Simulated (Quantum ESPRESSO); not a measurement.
# Angle-resolved view of monolayer T-MgI2, strain +4 %

How far below the vacuum do the levels of monolayer T-MgI2, strain +4 % lie, and where along the normal do they sit? Spin–orbit coupling is left out of the bands unless a step names it.

Calculated with Quantum ESPRESSO 7.5; DFT, PBEsol, plane waves, ultrasoft GBRV pseudopotentials, scalar-relativistic.

**1. The structure**

The cell holds 3 atoms: 2 I and 1 Mg. Its edges and angles: a = 4.306 Å, b = 4.306 Å, c = 18.440 Å, α = 90.0°, β = 90.0°, γ = 120.0°. It derives from MgI2. How the cell was made: sheets cut from a layered crystal; 1 sheet; biaxial strain (%): 4. Regions: L1, 1 atom (1 I); L2, 1 atom (1 Mg); L3, 1 atom (1 I). Vacuum lies along c.

**2. Relaxation**

The cut or typed positions aren't at rest, and spectra shift with geometry, so the relaxation comes first. A dispersion term is on.

Input file relax.in:

```
&control
  calculation = 'relax'
  prefix = 'pes'
  outdir = './tmp'
  pseudo_dir = './pp'
  tprnfor = .true.
  nstep = 45
  forc_conv_thr = 0.00117
/
&system
  ibrav = 0
  nat = 3
  ntyp = 2
  ecutwfc = 40.0
  ecutrho = 200.0
  occupations = 'smearing'
  nbnd = 20
  smearing = 'fd'
  degauss = 0.00147
  vdw_corr = 'dft-d3'
  dftd3_version = 4
/
&electrons
  conv_thr = 1.8e-08
  mixing_beta = 0.3
  electron_maxstep = 120
  mixing_mode = 'local-TF'
/
&ions
/
ATOMIC_SPECIES
I 126.9045 i_pbesol_v1.uspp.F.UPF
Mg 24.3050 mg_pbesol_v1.4.uspp.F.UPF
CELL_PARAMETERS angstrom
 4.305600000 0.000000000 0.000000000
 -2.152800000 3.728758979 0.000000000
 0.000000000 0.000000000 18.440000000
ATOMIC_POSITIONS crystal
I 0.333333333 0.666666667 0.593275488
Mg 0.000000000 0.000000000 0.500000000
I 0.666666667 0.333333333 0.406724512
K_POINTS automatic
6 6 1 0 0 0
```

Command:

```bash
$ OMP_NUM_THREADS=1 mpirun -n 4 pw.x -nk 4 -in relax.in > relax.out
```

What it wrote:

```text
Program PWSCF v.7.5 starts

     This program is part of the open-source Quantum ESPRESSO suite
     for quantum simulation of materials; please cite
         "P. Giannozzi et al., J. Phys.:Condens. Matter 21 395502 (2009);
         "P. Giannozzi et al., J. Phys.:Condens. Matter 29 465901 (2017);
         "P. Giannozzi et al., J. Chem. Phys. 152 154105 (2020);
          URL
     in publications or presentations arising from this work. More details at

     Parallel version (MPI & OpenMP), running on       4 processor cores
     Number of MPI processes:                 4
     Threads/MPI process:                     1

     MPI processes distributed on     1 nodes
     133723 MiB available memory on the printing compute node when the environment starts

     Current dimensions of program PWSCF are:
     Max number of different atomic species (ntypx) = 10
     Max number of k-points (npk) =  40000
     Max angular momentum in pseudopotentials (lmaxx) =  4
     Message from routine setup:
     using ibrav=0 with symmetry is DISCOURAGED, use correct ibrav instead

     K-points division:     npool     =       4
     Subspace diagonalization in iterative solution of the eigenvalue problem:
     a serial algorithm will be used

     G-vector sticks info
     --------------------
     sticks:   dense  smooth     PW     G-vecs:    dense   smooth      PW
     Sum         913     745    211                95497    68469   10785

     Using Slab Decomposition

     bravais-lattice index     =            0
     lattice parameter (alat)  =       8.1364  a.u.
     unit-cell volume          =    1997.8161 (a.u.)^3
     number of atoms/cell      =            3
     number of atomic types    =            2
     number of electrons       =        24.00
     number of Kohn-Sham states=           20
     kinetic-energy cutoff     =      40.0000  Ry
     charge density cutoff     =     200.0000  Ry
     scf convergence threshold =      1.8E-08
     mixing beta               =       0.3000
     number of iterations used =            8  local-TF  mixing
     energy convergence thresh.=      1.0E-04
     force convergence thresh. =      1.2E-03
     Exchange-correlation= SLA  PW   PSX  PSC
                           (   1   4  10   8   0   0   0)
     nstep                     =           45

     celldm(1)=   8.136405  celldm(2)=   0.000000  celldm(3)=   0.000000
     celldm(4)=   0.000000  celldm(5)=   0.000000  celldm(6)=   0.000000

     crystal axes: (cart. coord. in units of alat)
               a(1) = (   1.000000   0.000000   0.000000 )
               a(2) = (  -0.500000   0.866025   0.000000 )
               a(3) = (   0.000000   0.000000   4.282795 )

     reciprocal axes: (cart. coord. in units 2 pi/alat)
               b(1) = (  1.000000  0.577350 -0.000000 )
               b(2) = (  0.000000  1.154701  0.000000 )
               b(3) = (  0.000000 -0.000000  0.233492 )

     PseudoPot. # 1 for I  read from file:
     ./pp/i_pbesol_v1.uspp.F.UPF
     Pseudo is Ultrasoft + core correction, Zval =  7.0
     Generated by new atomic code, or converted to UPF format
     Using radial grid of  893 points,  6 beta functions with:
                l(1) =   0
                l(2) =   0
                l(3) =   1
                l(4) =   1
                l(5) =   2
                l(6) =   2
     Q(r) pseudized with  8 coefficients,  rinner =    1.500   1.500   1.500
                                                       1.500   1.500

     PseudoPot. # 2 for Mg read from file:
     ./pp/mg_pbesol_v1.4.uspp.F.UPF
     Pseudo is Ultrasoft, Zval = 10.0
     Generated by new atomic code, or converted to UPF format
     Using radial grid of  821 points,  7 beta functions with:
                l(1) =   0
                l(2) =   0
                l(3) =   0
                l(4) =   1
                l(5) =   1
                l(6) =   2
                l(7) =   2
     Q(r) pseudized with  8 coefficients,  rinner =    1.200   1.200   1.200
                                                       1.200   1.200

     atomic species   valence    mass     pseudopotential
     I                 7.00   126.90450     I ( 1.00)
     Mg               10.00    24.30500     Mg( 1.00)

     12 Sym. Ops., with inversion, found

   Cartesian axes

     site n.     atom                  positions (alat units)
         1        I      tau(   1) = (  -0.0000000   0.5773503   2.5408770  )
         2        Mg     tau(   2) = (   0.0000000   0.0000000   2.1413973  )
         3        I      tau(   3) = (   0.5000000   0.2886751   1.7419175  )

     --------------------------------------------
     DFT-D3 Dispersion Correction (3-body terms):
     --------------------------------------------
       Reference C6 values for interpolation:

         atom   Coordination number   C6
         Mg         0.000          1366.75
         Mg         0.963           902.54
         Mg         1.950           351.12
         I          0.000           703.93
         I          0.997           717.00

       Values used:

         atom   Coordination number  R0_AB[au]  C6      C8
         I          3.197            3.532    717.00  65856.01
         Mg         5.554            3.292    351.12  31436.69
         I          3.197            3.532    717.00  65856.01

         Molecular C6 ( Ry / a.u.^6 ) =      5164.80

     number of k points=     7  Fermi-Dirac smearing, width (Ry)=  0.0015
                       cart. coord. in units 2pi/alat
        k(    1) = (   0.0000000   0.0000000   0.0000000), wk =   0.0555556
        k(    2) = (   0.0000000   0.1924501   0.0000000), wk =   0.3333333
        k(    3) = (   0.0000000   0.3849002   0.0000000), wk =   0.3333333
        k(    4) = (   0.0000000  -0.5773503   0.0000000), wk =   0.1666667
        k(    5) = (   0.1666667   0.2886751   0.0000000), wk =   0.3333333
        k(    6) = (   0.1666667   0.4811252   0.0000000), wk =   0.6666667
        k(    7) = (   0.3333333   0.5773503   0.0000000), wk =   0.1111111

     Dense  grid:    95497 G-vectors     FFT dimensions: (  40,  40, 160)

     Smooth grid:    68469 G-vectors     FFT dimensions: (  36,  36, 144)

     Estimated max dynamical RAM per process >     154.87 MB

     Estimated total dynamical RAM >     549.55 MB

     Check: negative core charge=   -0.000002

     Initial potential from superposition of free atoms

     starting charge      23.6996, renormalised to      24.0000

     negative rho (up, down):  4.518E-04 0.000E+00
     Starting wfcs are   13 randomized atomic wfcs +    7 random wfcs

[...]
k = 0.0000-0.5774 0.0000 (  8562 PWs)   bands (ev):

[...]
k = 0.1667 0.4811 0.0000 (  8531 PWs)   bands (ev):

[...]
k = 0.3333 0.5774 0.0000 (  8520 PWs)   bands (ev):

[...]
4.8238   4.8238   4.8248   5.2022

     the Fermi energy is    -2.1789 ev

!    total energy              =    -255.64202205 Ry
     estimated scf accuracy    <          3.7E-10 Ry
     smearing contrib. (-TS)   =       0.00000000 Ry
     internal energy E=F+TS    =    -255.64202205 Ry

     The total energy is F=E-TS. E is the sum of the following terms:
     one-electron contribution =    -522.47785646 Ry
     hartree contribution      =     259.45821750 Ry
     xc contribution           =    -112.39537049 Ry
     ewald contribution        =     119.81254608 Ry
     DFT-D3 Dispersion         =      -0.03955869 Ry

     convergence has been achieved in   9 iterations

     negative rho (up, down):  8.928E-05 0.000E+00

     Forces acting on atoms (cartesian axes, Ry/au):

     atom    1 type  1   force =     0.00000000    0.00000000    0.00015126
     atom    2 type  2   force =     0.00000000    0.00000000    0.00000000
     atom    3 type  1   force =     0.00000000    0.00000000   -0.00015126

     Total force =     0.000214     Total SCF correction =     0.000026
     SCF correction compared to forces is large: reduce conv_thr to get better values
     Energy error            =      1.1E-04 Ry
     Gradient error          =      1.5E-04 Ry/Bohr

     number of scf cycles    =   7
     number of bfgs steps    =   6

     energy             old  =    -255.6419072426 Ry
     energy             new  =    -255.6420220546 Ry

     CASE: energy            _new < energy            _old

     new trust radius        =       0.0016172879 bohr
     new conv_thr            =       0.0000000002 Ry

ATOMIC_POSITIONS (crystal)
I                0.3333333330        0.6666666670        0.5864621179
Mg              -0.0000000000       -0.0000000000        0.5000000000
I                0.6666666670        0.3333333330        0.4135378821

     XML data file
     NEW-OLD atomic charge density approx. for the potential

     Check: negative core charge=   -0.000002

     negative rho (up, down):  8.922E-05 0.000E+00

     total cpu time spent up to now is      175.6 secs

     per-process dynamical memory:    80.7 Mb

     Self-consistent Calculation

     iteration #  1     ecut=    40.00 Ry     beta= 0.30
     Davidson diagonalization with overlap
     ethr =  1.00E-06,  avg # of iterations =  2.0

     Threshold (ethr) on eigenvalues was too large:
     Diagonalizing with lowered threshold

     Davidson diagonalization with overlap
     ethr =  1.54E-10,  avg # of iterations =  5.0

     negative rho (up, down):  8.930E-05 0.000E+00

     total cpu time spent up to now is      179.3 secs

     total energy              =    -255.64202232 Ry
     estimated scf accuracy    <       0.00000007 Ry

     iteration #  2     ecut=    40.00 Ry     beta= 0.30
     Davidson diagonalization with overlap
     ethr =  2.76E-10,  avg # of iterations =  1.0

     negative rho (up, down):  8.963E-05 0.000E+00

     total cpu time spent up to now is      181.7 secs

     total energy              =    -255.64202230 Ry
     estimated scf accuracy    <       0.00000004 Ry

     iteration #  3     ecut=    40.00 Ry     beta= 0.30
     Davidson diagonalization with overlap
     ethr =  1.79E-10,  avg # of iterations =  1.9

     negative rho (up, down):  8.997E-05 0.000E+00

     total cpu time spent up to now is      184.2 secs

     total energy              =    -255.64202230 Ry
     estimated scf accuracy    <          1.9E-09 Ry

     iteration #  4     ecut=    40.00 Ry     beta= 0.30
     Davidson diagonalization with overlap
     ethr =  7.74E-12,  avg # of iterations =  1.7

     negative rho (up, down):  9.000E-05 0.000E+00

     total cpu time spent up to now is      186.6 secs

     total energy              =    -255.64202230 Ry
     estimated scf accuracy    <          2.2E-10 Ry

     iteration #  5     ecut=    40.00 Ry     beta= 0.30
     Davidson diagonalization with overlap
     ethr =  9.05E-13,  avg # of iterations =  3.4

     negative rho (up, down):  8.929E-05 0.000E+00

     total cpu time spent up to now is      188.3 secs

     End of self-consistent calculation

          k = 0.0000 0.0000 0.0000 (  8525 PWs)   bands (ev):

[...]
3.1477   3.1477   3.6660   4.6681

          k = 0.0000 0.1925 0.0000 (  8530 PWs)   bands (ev):

[...]
3.2262   3.6009   3.9512   4.2697

          k = 0.0000 0.3849 0.0000 (  8536 PWs)   bands (ev):

[...]
3.9159   4.1437   4.4905   4.8684

          k = 0.0000-0.5774 0.0000 (  8562 PWs)   bands (ev):

   -78.0847 -45.0409 -45.0337 -45.0333 -14.4168 -14.2496  -6.5899  -5.8996
    -4.5398  -4.3715  -3.7571  -3.6877   0.3307   2.1914   2.7078   3.7186
     4.1786   5.1003   5.1788   5.4936

          k = 0.1667 0.2887 0.0000 (  8516 PWs)   bands (ev):

   -78.0847 -45.0410 -45.0335 -45.0333 -14.6755 -14.2763  -5.9898  -5.2561
    -4.8382  -3.9990  -3.9003  -3.4747   1.3390   2.7713   2.8921   3.1806
     3.7694   3.8412   4.2184   4.3534

          k = 0.1667 0.4811 0.0000 (  8531 PWs)   bands (ev):

   -78.0847 -45.0409 -45.0337 -45.0334 -14.4291 -14.2386  -6.3843  -5.7249
    -5.0500  -4.4712  -3.9611  -3.6087   1.0203   2.9389   3.2384   3.4626
     4.1293   4.5738   5.0418   5.3107

          k = 0.3333 0.5774 0.0000 (  8520 PWs)   bands (ev):

   -78.0847 -45.0409 -45.0335 -45.0335 -14.2846 -14.2846  -6.3016  -5.5745
    -5.5745  -4.9319  -3.7936  -3.7936   1.3126   3.5215   3.5215   4.2833
     4.8240   4.8251   4.8251   5.2017

     the Fermi energy is    -2.1793 ev

!    total energy              =    -255.64202230 Ry
     estimated scf accuracy    <          9.9E-11 Ry
     smearing contrib. (-TS)   =       0.00000000 Ry
     internal energy E=F+TS    =    -255.64202230 Ry

     The total energy is F=E-TS. E is the sum of the following terms:
     one-electron contribution =    -522.36793550 Ry
     hartree contribution      =     259.40295476 Ry
     xc contribution           =    -112.39486816 Ry
     ewald contribution        =     119.75737987 Ry
     DFT-D3 Dispersion         =      -0.03955327 Ry

     convergence has been achieved in   5 iterations

     negative rho (up, down):  8.929E-05 0.000E+00

     Forces acting on atoms (cartesian axes, Ry/au):

     atom    1 type  1   force =    -0.00000000   -0.00000000    0.00000035
     atom    2 type  2   force =     0.00000000    0.00000000    0.00000000
     atom    3 type  1   force =     0.00000000    0.00000000   -0.00000035

     Total force =     0.000000     Total SCF correction =     0.000006
     SCF correction compared to forces is large: reduce conv_thr to get better values
     Energy error            =      2.5E-07 Ry
     Gradient error          =      3.5E-07 Ry/Bohr

     bfgs converged in   8 scf cycles and   7 bfgs steps
     (criteria: energy <  1.0E-04 Ry, force <  1.2E-03 Ry/Bohr)

     End of BFGS Geometry Optimization

     Final energy             =    -255.6420223041 Ry

     File ./tmp/pes.bfgs deleted, as requested
Begin final coordinates

ATOMIC_POSITIONS (crystal)
I                0.3333333330        0.6666666670        0.5864621179
Mg              -0.0000000000       -0.0000000000        0.5000000000
I                0.6666666670        0.3333333330        0.4135378821
End final coordinates

     XML data file, charge density, pseudopotentials, collected wavefunctions

     Called by init_run:

     Called by electrons:

     Called by c_bands:

     Called by *egterg:

     Called by h_psi:
                                        0.00s GPU  (     491 calls)

     General routines

     Parallel routines

=------------------------------------------------------------------------------=
   JOB DONE.
=------------------------------------------------------------------------------=
```

The job ended after 3.2 min (4 MPI ranks of Intel Xeon at 2.70GHz, shared host).

The steps of the relaxation:

```csv
step,energy less that of the first step (eV),largest force (eV/Å)
1,0.0000,0.5237
2,-0.0109,0.4837
3,-0.0218,0.4381
4,-0.0361,0.3682
5,-0.0529,0.2580
6,-0.0666,0.0842
7,-0.0682,0.0039
8,-0.0682,0.0000
```

The atoms that moved most (Å):

```csv
atom,dx,dy,dz,length
I3,0.000,0.000,0.126,0.126
I1,0.000,0.000,-0.126,0.126
```

The relaxed structure:

```xyz
3
Lattice="4.3056 0.0000 0.0000 -2.1528 3.7288 0.0000 0.0000 0.0000 18.4400" Properties=species:S:1:pos:R:3
I     0.0000    2.4858   10.8144
Mg    0.0000    0.0000    9.2200
I     2.1528    1.2429    7.6256
```

This step gave:

- free energy: -3478.1869 eV
- Fermi energy: -2.179 eV
- gap on the k-mesh: 3.723 eV

From the first step to the last the energy fell by 0.068 eV, and the largest move was 0.13 Å (I3 and 1 other atom alike).

[end of part 1 of 3]

[Logs are printed without paths, hosts, clocks, repeated set-up lines and the standing remarks that a program may print on its own settings, such as how far it seeks lower states.]

[Hosts, paths, dates, database ids (printed as entryN), source tags and the programs' standing remarks are cut or masked in the printed files.]

[Maps of the electrostatic potential energy from the unnamed code leave out the sawtooth potential of an applied field or a dipole correction, so their vacuum need not be flat; work functions include it.]
